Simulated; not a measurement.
# Calculated records

```
Tc of BaAs2Ru2 (I4/mmm) from its phonons
1.0
    -2.07176    2.07176    6.02397
     2.07176   -2.07176    6.02397
     2.07176    2.07176   -6.02397
Ba As Ru
1 2 2
Direct
  0.00000 0.00000 0.00000
  0.64804 0.64804 0.00000
  0.35196 0.35196 0.00000
  0.75000 0.25000 0.50000
  0.25000 0.75000 0.50000
# method: DFT PBEsol, scalar-relativistic, plane waves, PAW
# program: unnamed code
# settings of one run: cutoff 420 eV, 12×12×12 k-mesh, Methfessel-Paxton occupations, smearing width 0.2 eV, 20×20×20 scattering mesh, 4×4×4 q-mesh
# cost: 5 runs, 6.6 min in all on 1 × NVIDIA GB200 with 16 threads of Arm Neoverse V2, shared host (the runs of this entry)
# notes: The program’s warnings: phonon interpolation lacks quadrupole term. The run’s transport test calls it not converged in the mesh; ρ(300 K) moves by 2 % in the component that moves most. μ* is a typed number, phonons are harmonic, and spin fluctuations are left out; with λ this near or under μ*(1 + 0.62 λ), the formulas give Tc only to its order of magnitude, or none.
# meshes: q 4×4×4, k 12×12×12, scattering 20×20×20
# coupling constant λ: 0.209
# log mean phonon energy ħω_log: 13.8 meV
```

[Logs are printed without paths, hosts, clocks, repeated set-up lines and the standing remarks that a program may print on its own settings, such as how far it seeks lower states.]

[Hosts, paths, dates, database ids (printed as entryN), source tags and the programs' standing remarks are cut or masked in the printed files.]
